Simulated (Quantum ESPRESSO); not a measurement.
# MoSe2 (P6_3/mmc): functionals and potentials for phonons

How much do the vibrations of MoSe2 (P6_3/mmc) move from one level of theory to another?

Method: DFT LDA, scalar-relativistic, plane waves, GBRV ultrasoft pseudopotentials, in Quantum ESPRESSO 7.5.

The experiments to compare with:

“Emergence of superconductivity in (NH3)yMxMoSe2 (M: Li, Na and K)” (2016, pmc:4941414) reports for MoSe2, 2H hexagonal, by single-crystal XRD (crystal separated from a vapour-transport-grown agglomeration): lattice constant a (a of pristine MoSe2) 3.289 ± 0.007 Å [piece separated from a vapour-transport agglomeration; fairly large uncertainty]; lattice constant c (c of pristine MoSe2) 12.96 ± 0.03 Å [piece separated from a vapour-transport agglomeration; fairly large uncertainty].

“Raman Scattering with infrared excitation resonant with MoSe2 indirect band gap” (2022, arxiv:2208.02505) reports for MoSe2, 2H, by FTIR transmission, Tauc procedure (commercial single crystal, 300 K): band gap (indirect gap from Tauc analysis of absorbance) 1.16 ± 0.02 eV [Tauc extrapolation of absorbance; indirect phonon-assisted edge, differs from the PL …].

This is a report of a sequence of runs, with most program output left out.

The database entry behind the starting cell has ideal inner coordinates that were not refined, so it need not match the best structure at ambient conditions.

### Step 1. Starting point

It takes space group P6_3/mmc (No. 194, hexagonal). Conventional cell: a = 3.288 Å, b = 3.288 Å, c = 12.900 Å, α = 90.00°, β = 90.00°, γ = 120.00°. Mo has 6 Se at 2.49 Å nearest. Nearest to Se lie 3 Mo at 2.49 Å. Farther neighbours and most contacts between anions are not listed.

Coordinates:

```cif
data_structure
_symmetry_space_group_name_H-M 'P6_3/mmc'
_symmetry_Int_Tables_number 194
_cell_length_a 3.2880
_cell_length_b 3.2880
_cell_length_c 12.9000
_cell_angle_alpha 90.000
_cell_angle_beta 90.000
_cell_angle_gamma 120.000
_cell_volume 120.78
loop_
_atom_site_label
_atom_site_type_symbol
_atom_site_symmetry_multiplicity
_atom_site_Wyckoff_symbol
_atom_site_fract_x
_atom_site_fract_y
_atom_site_fract_z
_atom_site_occupancy
Mo1 Mo 2 c 0.33333 0.66667 0.25000 1
Se1 Se 4 f 0.33333 0.66667 0.62500 1
```

### Step 2. A first look

Before anything dear is run, a loose run with smearing shows whether this is a metal and how far the cell is from rest.

File probe.in:

```
 &control
    calculation='scf',
    prefix='x',
    outdir='./tmp',
    pseudo_dir='./pseudo',
    tprnfor=.true.,
    tstress=.true.,
    verbosity='high',
 /
 &system
    ibrav=0,
    nat=6,
    ntyp=2,
    ecutwfc=40.0,
    ecutrho=240.0,
    occupations='smearing',
    smearing='gaussian',
    degauss=0.01,
 /
 &electrons
    conv_thr=1.0d-07,
    mixing_beta=0.7,
    electron_maxstep=100,
 /
ATOMIC_SPECIES
 Mo     95.9500  Mo.upf
 Se     78.9710  Se.upf
CELL_PARAMETERS angstrom
     3.288000000    0.000000000    0.000000000
    -1.644000000    2.847491530    0.000000000
     0.000000000    0.000000000   12.900000000
ATOMIC_POSITIONS crystal
 Mo     0.333333330   0.666666670   0.250000000
 Mo     0.666666670   0.333333330   0.750000000
 Se     0.333333330   0.666666670   0.625000000
 Se     0.666666670   0.333333330   0.125000000
 Se     0.333333330   0.666666670   0.875000000
 Se     0.666666670   0.333333330   0.375000000
K_POINTS automatic
 6 6 2 0 0 0
```

Command:

```console
$ OMP_NUM_THREADS=1 mpirun -n 4 pw.x -nk 4 -in probe.in > probe.out
```

Run time: 11 s. Hardware: 4 MPI ranks of Arm Neoverse V1, shared host; 44 s of CPU time.

This step gave:

```
volume per atom   : 20.13 Å³
pressure          : 0.5583 GPa
gap on the k-mesh : 0.8278 eV
```

A gap of 0.83 eV opens on this mesh, so the crystal is taken as an insulator; the start stands at 0.56 GPa.

### Step 3. Relaxing the cell and atoms

The relaxation runs at a cutoff a fifth above that of the response, since stress converges more slowly with the basis than frequencies do. Forces and stress are brought to rest with tight thresholds.

relax.in, as its differences from probe.in of step 2:

```diff
@@ -1,3 +1,3 @@
  &control
-    calculation='scf',
+    calculation='vc-relax',
     prefix='x',
@@ -7,3 +7,5 @@
     tstress=.true.,
-    verbosity='high',
+    forc_conv_thr=2.0d-05,
+    etot_conv_thr=1.0d-07,
+    nstep=40,
  /
@@ -13,12 +15,16 @@
     ntyp=2,
-    ecutwfc=40.0,
-    ecutrho=240.0,
-    occupations='smearing',
-    smearing='gaussian',
-    degauss=0.01,
+    ecutwfc=48,
+    ecutrho=288.0,
+    occupations='fixed',
+    nbnd=28,
  /
  &electrons
-    conv_thr=1.0d-07,
+    conv_thr=1.0d-11,
     mixing_beta=0.7,
     electron_maxstep=100,
+ /
+ &ions
+ /
+ &cell
+    press_conv_thr=0.2,
  /
```

Command:

```console
$ OMP_NUM_THREADS=1 mpirun -n 4 pw.x -nk 4 -in relax.in > relax.out
```

It took 4.6 min on 4 MPI ranks; 18 min of CPU time.

Relaxation path:

| step | energy less that of the first step (eV) | largest force (eV/Å) | pressure (GPa) | volume (Å³) |
| --- | --- | --- | --- | --- |
| 1 | 0.0000 | 0.6064 | 0.51 | 120.78 |
| 2 | -0.0380 | 0.2251 | -1.08 | 121.09 |
| 3 | -0.0584 | 0.0269 | -1.13 | 120.09 |
| 4 | -0.0636 | 0.0191 | -0.46 | 119.02 |
| 5 | -0.0648 | 0.0496 | -0.10 | 118.56 |
| 6 | -0.0661 | 0.0747 | 0.17 | 118.14 |
| 7 | -0.0679 | 0.0936 | 0.39 | 117.63 |
| 8 | -0.0704 | 0.1038 | 0.58 | 116.97 |
| 9 | -0.0733 | 0.0949 | 0.68 | 116.11 |
| 10 | -0.0749 | 0.0536 | 0.48 | 115.56 |
| 11 | -0.0754 | 0.0201 | 0.20 | 115.72 |
| 12 | -0.0755 | 0.0000 | 0.00 | 115.92 |
| 13 | -0.0755 | 0.0000 | 0.00 | 115.93 |
| 14 | -0.0726 | 0.0001 | -0.02 | 115.93 |

| conventional cell, symmetrised | before | after | change |
| --- | --- | --- | --- |
| a (Å) | 3.288 | 3.247 | -1.3 % |
| b (Å) | 3.288 | 3.247 | -1.3 % |
| c (Å) | 12.900 | 12.699 | -1.6 % |
| volume (Å³/atom) | 20.13 | 19.32 | -4.0 % |

The atoms that moved most (Å, as changes of fractional coordinates times the final cell):

| atom | dx | dy | dz | length |
| --- | --- | --- | --- | --- |
| Se3 | 0.000 | 0.000 | -0.071 | 0.071 |
| Se5 | 0.000 | 0.000 | 0.071 | 0.071 |
| Se4 | 0.000 | 0.000 | -0.071 | 0.071 |
| Se6 | 0.000 | 0.000 | 0.071 | 0.071 |

The last row of the table of steps is pw.x's closing run on a basis chosen anew for the final cell, so its energy can jump.

Read from the output:

```yaml
volume_per_atom: 19.32 Å³
pressure: -0.01767 GPa
gap_on_the_k_mesh: 0.7366 eV
```

The volume changes by -4.0 % from the cell with which this run began.

### Step 4. Ground state

The response is built on this ground state, so it is converged far tighter than an energy would need. With a gap, occupations are fixed, which also allows the response to an electric field.

File scf.in:

```
 &control
    calculation='scf',
    prefix='x',
    outdir='./tmp',
    pseudo_dir='./pseudo',
    tprnfor=.true.,
    tstress=.true.,
 /
 &system
    ibrav=0,
    nat=6,
    ntyp=2,
    ecutwfc=40.0,
    ecutrho=240.0,
    occupations='fixed',
    nbnd=28,
 /
 &electrons
    conv_thr=1.0d-12,
    mixing_beta=0.7,
    electron_maxstep=100,
 /
ATOMIC_SPECIES
 Mo     95.9500  Mo.upf
 Se     78.9710  Se.upf
CELL_PARAMETERS angstrom
     3.246692976    0.000000000    0.000000000
    -1.623346488    2.811718595    0.000000000
     0.000000000    0.000000000   12.699318726
ATOMIC_POSITIONS crystal
 Mo     0.333333333   0.666666667   0.250000000
 Mo     0.666666667   0.333333333   0.750000000
 Se     0.333333333   0.666666667   0.619388818
 Se     0.666666667   0.333333333   0.119388818
 Se     0.333333333   0.666666667   0.880611182
 Se     0.666666667   0.333333333   0.380611182
K_POINTS automatic
 6 6 2 0 0 0
```

Command:

```console
$ OMP_NUM_THREADS=1 mpirun -n 4 pw.x -nk 4 -in scf.in > scf.out
```

Run time: 22 s. Hardware: 4 MPI ranks.

Numbers from this step:

```
pressure          : 0.021 GPa
gap on the k-mesh : 0.7365 eV
```

The cell stands at 0.021 GPa, close enough for phonons.

### Step 5. Zone-centre response

At q = 0 one unit cell holds all displacements; symmetry groups them into irreducible representations that are solved one by one. The response to a field gives ε∞ and the Born charges, which polar modes need.

File ph.in:

```
phonons
 &inputph
    prefix='x',
    outdir='./tmp',
    fildyn='g.dyn',
    tr2_ph=1.0d-18,
    epsil=.true.,
 /
0.000000000000 0.000000000000 0.000000000000
```

Command:

```console
$ OMP_NUM_THREADS=1 mpirun -n 4 ph.x -nk 4 -in ph.in > ph.out
```

It took 14 min on 4 MPI ranks; 57 min of CPU time.

This step gave:

| Property | Result |
| --- | --- |
| miss of the charge sum rule | 0.04638 e |
| largest acoustic frequency at the zone centre before the sum rule | -6.42 cm⁻¹ |
| highest optical zone-centre mode (no LO-TO term) | 357.1 cm⁻¹ |
| lowest optical zone-centre mode | 28.88 cm⁻¹ |
| mean high-frequency dielectric constant | 14.45 |
| largest Born charge in size (third of the trace) | 1.665 e |

Born charge (rows field, columns displacement), before the sum rule (e), principal values of the symmetric part by kind of site:

| atom | atoms with these values | low | middle | high | mean |
| --- | --- | --- | --- | --- | --- |
| Mo1 | 2 | -1.91 | -1.91 | -1.18 | -1.66 |
| Se3 | 4 | 0.58 | 0.96 | 0.96 | 0.83 |

In full for Se3:

```
0.96 0.00 0.00
0.00 0.96 0.00
0.00 0.00 0.58
```

High-frequency dielectric tensor:

```
17.08  0.00  0.00
 0.00 17.08  0.00
 0.00  0.00  9.20
```

The acoustic modes at Γ come out as far as 6.4 cm⁻¹ from zero, where they should vanish, a small numerical error; the Born charges miss their sum rule by 0.046 e, which is fair.

### Step 6. Modes with the sum rule

A rigid shift of the crystal must cost nothing, but grids and finite bases break this; the acoustic sum rule is imposed before the matrix is diagonalised again. With Born charges the intensities follow, and the static dielectric tensor.

File dynmat.in:

```
 &input
    fildyn='g.dyn',
    asr='crystal',
    fileig='dynmat.eig',
    lperm=.true.,
 /
```

Command:

```console
$ dynmat.x -in dynmat.in > dynmat.out
```

Wall time 0.45 s (1 thread).

Numbers from this step:

```yaml
mean_static_dielectric_constant: 14.92
```

Unit eigenvectors of the mass-weighted matrix after the sum rule; no LO-TO term. The modes at Γ (shares of kinetic energy by element, %):

| mode | frequency (cm⁻¹) | Mo % | Se % |
| --- | --- | --- | --- |
| 1 | 0.0 | 38 | 62 |
| 2 | 0.0 | 38 | 62 |
| 3 | 0.0 | 38 | 62 |
| 4 | 28.9 | 38 | 62 |
| 5 | 28.9 | 38 | 62 |
| 6 | 46.0 | 38 | 62 |
| 7 | 169.4 | 0 | 100 |
| 8 | 169.4 | 0 | 100 |
| 9 | 171.3 | 0 | 100 |
| 10 | 171.3 | 0 | 100 |
| 11 | 243.9 | 0 | 100 |
| 12 | 247.4 | 0 | 100 |
| 13 | 288.9 | 62 | 38 |
| 14 | 288.9 | 62 | 38 |
| 15 | 289.1 | 62 | 38 |
| 16 | 289.1 | 62 | 38 |
| 17 | 353.3 | 62 | 38 |
| 18 | 357.1 | 62 | 38 |

Displacements in mode 4 (28.9 cm⁻¹), the largest set to 1:
```
Mo1  1.00 -0.47  0.00
Mo2 -1.00  0.47  0.00
Se3 -1.00  0.47  0.00
Se4  1.00 -0.47  0.00
Se5 -1.00  0.47  0.00
Se6  1.00 -0.47  0.00
```

Displacements in mode 15 (289.1 cm⁻¹), the largest set to 1:
```
Mo1  0.67  1.00  0.00
Mo2  0.67  1.00  0.00
Se3 -0.41 -0.61  0.00
Se4 -0.41 -0.61  0.00
Se5 -0.41 -0.61  0.00
Se6 -0.41 -0.61  0.00
```

Degenerate modes summed, no LO-TO term. Lines of the infrared spectrum (strongest = 100):

| position (cm⁻¹) | lines merged | IR intensity, relative |
| --- | --- | --- |
| 29 | 2 | 0.0 |
| 46 | 1 | 0.0 |
| 169 | 2 | 0.0 |
| 171 | 2 | 0.0 |
| 244 | 1 | 0.0 |
| 247 | 1 | 0.0 |
| 289 | 4 | 100 |
| 353 | 1 | 19 |
| 357 | 1 | 0.0 |

Static dielectric tensor (ions relaxed, fixed cell):

```
17.70  0.00  0.00
 0.00 17.70  0.00
 0.00  0.00  9.36
```

The rule moves no optical mode by more than 0.1 cm⁻¹.

### Step 7. Modes along a direction of q (1 0 0)

A longitudinal polar mode sets up a macroscopic field that stiffens it; the term hangs on the direction from which q goes to zero.

File dynmat.in:

```
 &input
    fildyn='g.dyn',
    asr='crystal',
    fileig='dynmat.eig',
    q(1)=1.0,
    q(2)=0.0,
    q(3)=0.0,
 /
```

Command:

```console
$ dynmat.x -in dynmat.in > dynmat.out
```

Run time: 0.45 s. Hardware: 1 thread.

Numbers from this step:

```yaml
highest_mode_moved_by_the_lo_to_term: 294.3 cm⁻¹
```

Zone-centre frequencies as printed; negative means imaginary. Modes:

| mode | frequency (cm⁻¹) |
| --- | --- |
| 1 | 0 |
| 2 | 0 |
| 3 | 0 |
| 4 | 28.88 |
| 5 | 28.88 |
| 6 | 46.02 |
| 7 | 169.4 |
| 8 | 169.4 |
| 9 | 171.3 |
| 10 | 171.3 |
| 11 | 243.9 |
| 12 | 247.3 |
| 13 | 288.9 |
| 14 | 288.9 |
| 15 | 289.1 |
| 16 | 294.3 |
| 17 | 353.3 |
| 18 | 357.1 |

The field moves one mode, from 289 to 294 cm⁻¹; the others stay.

### Step 8. The LO-TO splitting (0 0 1)

File dynmat.in:

```
 &input
    fildyn='g.dyn',
    asr='crystal',
    fileig='dynmat.eig',
    q(1)=0.0,
    q(2)=0.0,
    q(3)=1.0,
 /
```

Command:

```console
$ dynmat.x -in dynmat.in > dynmat.out
```

The job ended after 0.45 s (1 thread).

This step gave:

```yaml
highest_mode_moved_by_the_lo_to_term: 356.3 cm⁻¹
```

Zone-centre frequencies as printed; negative means imaginary. Modes:

| mode | frequency (cm⁻¹) |
| --- | --- |
| 1 | 0 |
| 2 | 0 |
| 3 | 0 |
| 4 | 28.88 |
| 5 | 28.88 |
| 6 | 46.02 |
| 7 | 169.4 |
| 8 | 169.4 |
| 9 | 171.3 |
| 10 | 171.3 |
| 11 | 243.9 |
| 12 | 247.3 |
| 13 | 288.9 |
| 14 | 288.9 |
| 15 | 289.1 |
| 16 | 289.1 |
| 17 | 356.3 |
| 18 | 357.1 |

The field moves one mode, from 353 to 356 cm⁻¹; the others stay.

### Step 9. The LO-TO splitting (1 1 1)

File dynmat.in:

```
 &input
    fildyn='g.dyn',
    asr='crystal',
    fileig='dynmat.eig',
    q(1)=1.0,
    q(2)=1.0,
    q(3)=1.0,
 /
```

Command:

```console
$ dynmat.x -in dynmat.in > dynmat.out
```

It took 0.45 s on 1 thread.

Read from the output:

```yaml
highest_mode_moved_by_the_lo_to_term: 354.0 cm⁻¹
```

Zone-centre frequencies as printed; negative means imaginary. Modes:

| mode | frequency (cm⁻¹) |
| --- | --- |
| 1 | 0 |
| 2 | 0 |
| 3 | 0 |
| 4 | 28.88 |
| 5 | 28.88 |
| 6 | 46.02 |
| 7 | 169.4 |
| 8 | 169.4 |
| 9 | 171.3 |
| 10 | 171.3 |
| 11 | 243.9 |
| 12 | 247.3 |
| 13 | 288.9 |
| 14 | 288.9 |
| 15 | 289.1 |
| 16 | 293.1 |
| 17 | 354 |
| 18 | 357.1 |

The field moves 2 modes; the highest of them now lies at 354 cm⁻¹, where the highest that moved away lay at 353.

### Step 10. Relaxing the cell and atoms, PBE, GBRV ultrasoft

Each level has its own equilibrium cell, and frequencies belong to that cell.

The potential files change with the level, under the same file names as before.

This step: DFT PBE, scalar-relativistic, plane waves, GBRV ultrasoft pseudopotentials (Quantum ESPRESSO 7.5).

File relax.in:

```
 &control
    calculation='vc-relax',
    prefix='x',
    outdir='./tmp',
    pseudo_dir='./pseudo',
    tprnfor=.true.,
    tstress=.true.,
    forc_conv_thr=2.0d-05,
    etot_conv_thr=1.0d-07,
    nstep=40,
 /
 &system
    ibrav=0,
    nat=6,
    ntyp=2,
    ecutwfc=48,
    ecutrho=288.0,
    occupations='fixed',
    nbnd=28,
 /
 &electrons
    conv_thr=1.0d-11,
    mixing_beta=0.7,
    electron_maxstep=100,
 /
 &ions
 /
 &cell
    press_conv_thr=0.2,
 /
ATOMIC_SPECIES
 Mo     95.9500  Mo.upf
 Se     78.9710  Se.upf
CELL_PARAMETERS angstrom
     3.246692976    0.000000000    0.000000000
    -1.623346488    2.811718595    0.000000000
     0.000000000    0.000000000   12.699318726
ATOMIC_POSITIONS crystal
 Mo     0.333333333   0.666666667   0.250000000
 Mo     0.666666667   0.333333333   0.750000000
 Se     0.333333333   0.666666667   0.619388818
 Se     0.666666667   0.333333333   0.119388818
 Se     0.333333333   0.666666667   0.880611182
 Se     0.666666667   0.333333333   0.380611182
K_POINTS automatic
 6 6 2 0 0 0
```

Command:

```console
$ OMP_NUM_THREADS=1 mpirun -n 4 pw.x -nk 4 -in relax.in > relax.out
```

Run time: 6.3 min. Hardware: 4 MPI ranks.

The steps of the relaxation:

| step | energy less that of the first step (eV) | largest force (eV/Å) | pressure (GPa) | volume (Å³) |
| --- | --- | --- | --- | --- |
| 1 | 0.0000 | 0.4502 | 7.66 | 115.93 |
| 2 | -0.1278 | 0.3085 | 1.35 | 120.52 |
| 3 | -0.1452 | 0.3223 | 0.52 | 121.82 |
| 4 | -0.1624 | 0.2519 | 0.03 | 123.28 |
| 5 | -0.1764 | 0.1066 | -0.23 | 125.22 |
| 6 | -0.1835 | 0.0399 | -0.20 | 126.14 |
| 7 | -0.1931 | 0.0118 | -0.12 | 127.11 |
| 8 | -0.2056 | 0.0509 | 0.00 | 128.32 |
| 9 | -0.2205 | 0.0721 | 0.15 | 129.96 |
| 10 | -0.2347 | 0.0692 | 0.32 | 132.40 |
| 11 | -0.2430 | 0.0452 | 0.38 | 135.51 |
| 12 | -0.2462 | 0.0241 | 0.28 | 138.25 |
| 13 | -0.2475 | 0.0118 | 0.14 | 140.77 |
| 14 | -0.2477 | 0.0040 | 0.03 | 142.06 |
| 15 | -0.2477 | 0.0003 | 0.00 | 142.30 |
| 16 | -0.2477 | 0.0001 | 0.00 | 142.32 |
| 17 | -0.2583 | 0.0029 | -0.06 | 142.32 |

| cell as run | before | after | change |
| --- | --- | --- | --- |
| a (Å) | 3.247 | 3.318 | +2.2 % |
| b (Å) | 3.247 | 3.318 | +2.2 % |
| c (Å) | 12.699 | 14.924 | +17.5 % |
| volume (Å³/atom) | 19.32 | 23.72 | +22.8 % |

The atoms that moved most (Å, as changes of fractional coordinates times the final cell):

| atom | dx | dy | dz | length |
| --- | --- | --- | --- | --- |
| Se3 | 0.000 | 0.000 | 0.280 | 0.280 |
| Se5 | 0.000 | 0.000 | -0.280 | 0.280 |
| Se4 | 0.000 | 0.000 | 0.280 | 0.280 |
| Se6 | 0.000 | 0.000 | -0.280 | 0.280 |

Read from the output:

```
volume per atom   : 23.72 Å³
pressure          : -0.064 GPa
gap on the k-mesh : 1.405 eV
```

The volume changes by +22.8 % from the cell with which this run began.

### Step 11. Self-consistent run for the response, PBE, GBRV ultrasoft

File scf.in:

```
 &control
    calculation='scf',
    prefix='x',
    outdir='./tmp',
    pseudo_dir='./pseudo',
    tprnfor=.true.,
    tstress=.true.,
 /
 &system
    ibrav=0,
    nat=6,
    ntyp=2,
    ecutwfc=40.0,
    ecutrho=240.0,
    occupations='fixed',
    nbnd=28,
 /
 &electrons
    conv_thr=1.0d-12,
    mixing_beta=0.7,
    electron_maxstep=100,
 /
ATOMIC_SPECIES
 Mo     95.9500  Mo.upf
 Se     78.9710  Se.upf
CELL_PARAMETERS angstrom
     3.318461140    0.000000000    0.000000000
    -1.659230570    2.873871648    0.000000000
     0.000000000    0.000000000   14.923640291
ATOMIC_POSITIONS crystal
 Mo     0.333333333   0.666666667   0.250000000
 Mo     0.666666667   0.333333333   0.750000000
 Se     0.333333333   0.666666667   0.638153278
 Se     0.666666667   0.333333333   0.138153278
 Se     0.333333333   0.666666667   0.861846722
 Se     0.666666667   0.333333333   0.361846722
K_POINTS automatic
 6 6 2 0 0 0
```

Command:

```console
$ OMP_NUM_THREADS=1 mpirun -n 4 pw.x -nk 4 -in scf.in > scf.out
```

Wall time 28 s (4 MPI ranks); 1.8 min of CPU time.

Numbers from this step:

```yaml
pressure: 0.06233 GPa
```

### Step 12. Zone-centre response, PBE, GBRV ultrasoft

It starts from a fresh copy of the ground state of step 11.

ph.in is that of step 5.

Command:

```console
$ OMP_NUM_THREADS=1 mpirun -n 4 ph.x -nk 4 -in ph.in > ph.out
```

It took 18 min on 4 MPI ranks; 72 min of CPU time.

Read from the output:

```
miss of the charge sum rule                                       : 0.05924 e
largest acoustic frequency at the zone centre before the sum rule : 4.74 cm⁻¹
highest optical zone-centre mode (no LO-TO term)                  : 342.5 cm⁻¹
lowest optical zone-centre mode                                   : -6.67 cm⁻¹
mean high-frequency dielectric constant                           : 11.47
largest Born charge in size (third of the trace)                  : 1.359 e
```

Born charge (rows field, columns displacement), before the sum rule (e), principal values of the symmetric part by kind of site:

| atom | atoms with these values | low | middle | high | mean |
| --- | --- | --- | --- | --- | --- |
| Mo1 | 2 | -1.81 | -1.81 | -0.45 | -1.36 |
| Se3 | 4 | 0.22 | 0.89 | 0.89 | 0.67 |

In full for Se3:

```
0.89 0.00 0.00
0.00 0.89 0.00
0.00 0.00 0.22
```

The acoustic modes at Γ come out as far as 4.7 cm⁻¹ from zero, where they should vanish, a small numerical error; the Born charges miss their sum rule by 0.059 e, too much: mesh or cutoff is short for the field response.

### Step 13. Modes with the sum rule, PBE, GBRV ultrasoft

File dynmat.in:

```
 &input
    fildyn='g.dyn',
    asr='crystal',
    fileig='dynmat.eig',
    lperm=.true.,
 /
```

Command:

```console
$ dynmat.x -in dynmat.in > dynmat.out
```

Run time: 0.46 s. Hardware: 1 thread.

Unit eigenvectors of the mass-weighted matrix after the sum rule; no LO-TO term. The modes at Γ (shares of kinetic energy by element, %) (negative means imaginary):

| mode | frequency (cm⁻¹) | Mo % | Se % |
| --- | --- | --- | --- |
| 1 | -6.7 | 38 | 62 |
| 2 | 0.0 | 38 | 62 |
| 3 | 0.0 | 38 | 62 |
| 4 | 0.0 | 38 | 62 |
| 5 | 10.4 | 38 | 62 |
| 6 | 10.4 | 38 | 62 |
| 7 | 162.0 | 0 | 100 |
| 8 | 162.0 | 0 | 100 |
| 9 | 162.0 | 0 | 100 |
| 10 | 162.0 | 0 | 100 |
| 11 | 235.2 | 0 | 100 |
| 12 | 235.2 | 0 | 100 |
| 13 | 276.6 | 62 | 38 |
| 14 | 276.6 | 62 | 38 |
| 15 | 276.6 | 62 | 38 |
| 16 | 276.6 | 62 | 38 |
| 17 | 342.4 | 62 | 38 |
| 18 | 342.5 | 62 | 38 |

Displacements in mode 7 (162.0 cm⁻¹), the largest set to 1:
```
Mo1  0.00  0.00  0.00
Mo2  0.00  0.00  0.00
Se3  1.00  0.56  0.00
Se4 -1.00 -0.56  0.00
Se5 -1.00 -0.56  0.00
Se6  1.00  0.56  0.00
```

Displacements in mode 11 (235.2 cm⁻¹), the largest set to 1:
```
Mo1  0.00  0.00  0.00
Mo2  0.00  0.00  0.00
Se3  0.00  0.00  1.00
Se4  0.00  0.00 -1.00
Se5  0.00  0.00 -1.00
Se6  0.00  0.00  1.00
```

With PBE and GBRV ultrasoft the highest optical mode lies at 343 cm⁻¹, -4.1 % from the first level, in a cell 22.8 % larger.

[end of part 1 of 2]

[Host names and launcher messages were left out of these logs when they were recorded.]

[Logs are printed without paths, hosts, clocks, repeated set-up lines and the standing remarks that a program may print on its own settings, such as how far it seeks lower states.]

[Hosts, paths, dates, database ids (printed as entryN), source tags and the programs' standing remarks are cut or masked in the printed files.]
